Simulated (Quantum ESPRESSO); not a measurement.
Entries from a set of simulations; values are calculated unless marked as measured.

**Bands by layer and vacuum level of monolayer T-ZrS2, strain +2 %**

The cell holds 3 atoms: 2 S and 1 Zr. Cell: a = 3.703 Å, b = 3.703 Å, c = 17.916 Å, α = 90.0°, β = 90.0°, γ = 120.0°. It derives from ZrS2. How the cell was made: sheets cut from a layered crystal; 1 sheet; biaxial strain (%): 2.; then relaxed. Regions: L1, 1 atom (1 S); L2, 1 atom (1 Zr); L3, 1 atom (1 S). Vacuum lies along c.

```xyz
3
Lattice="3.7026 0.0000 0.0000 -1.8513 3.2065 0.0000 0.0000 0.0000 17.9156" Properties=species:S:1:pos:R:3
S     0.0000    2.1377   10.3666
Zr    0.0000    0.0000    8.9578
S     1.8513    1.0688    7.5490
```

| Quantity | Value |
| --- | --- |
| method | DFT, PBEsol, plane waves, ultrasoft GBRV pseudopotentials, scalar-relativistic |
| program | Quantum ESPRESSO 7.5 |
| settings of one run | cutoff 544.2 eV, 12×12×1 k-mesh, fd occupations, smearing width 0.02 eV, gbrv-pbesol-1.5, 20 bands, spectral half width 0.2 eV, supercell matrix ([1, 0, 0], [0, 1, 0], [0, 0, 1]), weights of the smooth orbitals' plane-wave coefficients, renormalised |
| notes | The affinity uses the Kohn–Sham gap, which is too small, so the true affinity is lower and the true ionisation potential usually higher. |
| ionisation potential | 6.51 eV |
| electron affinity (Kohn–Sham) | 5.23 eV |

The valence top of monolayer T-ZrS2, strain +2 % lies 6.51 eV below the vacuum and the lowest empty level 5.23 eV. The gap on the path is indirect, from Γ to M.

Wall times in the study that this comes from, which may hold more runs than are used here (ZrS2, 3 atoms, cutoff 544.2 eV), on shared hosts:

| program | run | level | k-mesh | hardware | wall time |
| --- | --- | --- | --- | --- | --- |
| Quantum ESPRESSO's pw.x | relaxation of atoms | PBEsol+D3(BJ) | 6×6×1 | 4 MPI ranks of Intel Xeon Platinum 8488C (Sapphire Rapids) | 66 s |
| Quantum ESPRESSO's pw.x | SCF | PBEsol | 12×12×1 | 4 MPI ranks of Intel Xeon Platinum 8488C (Sapphire Rapids) | 27 s |
| Quantum ESPRESSO's pp.x and average.x | post-processing | PBEsol | 12×12×1 | 1 thread of Intel Xeon Platinum 8488C (Sapphire Rapids) | 3.4 s |
| Quantum ESPRESSO's pw.x | bands at fixed density | PBEsol | – | 4 MPI ranks of Intel Xeon Platinum 8488C (Sapphire Rapids) | 27 s |

Each time is that of one step. Some steps read the files of earlier runs, which need not all be listed here.

[Logs are printed without paths, hosts, clocks, repeated set-up lines and the standing remarks that a program may print on its own settings, such as how far it seeks lower states.]

[Hosts, paths, dates, database ids (printed as entryN), source tags and the programs' standing remarks are cut or masked in the printed files.]

[Maps of the electrostatic potential energy from the unnamed code leave out the sawtooth potential of an applied field or a dipole correction, so their vacuum need not be flat; work functions include it.]
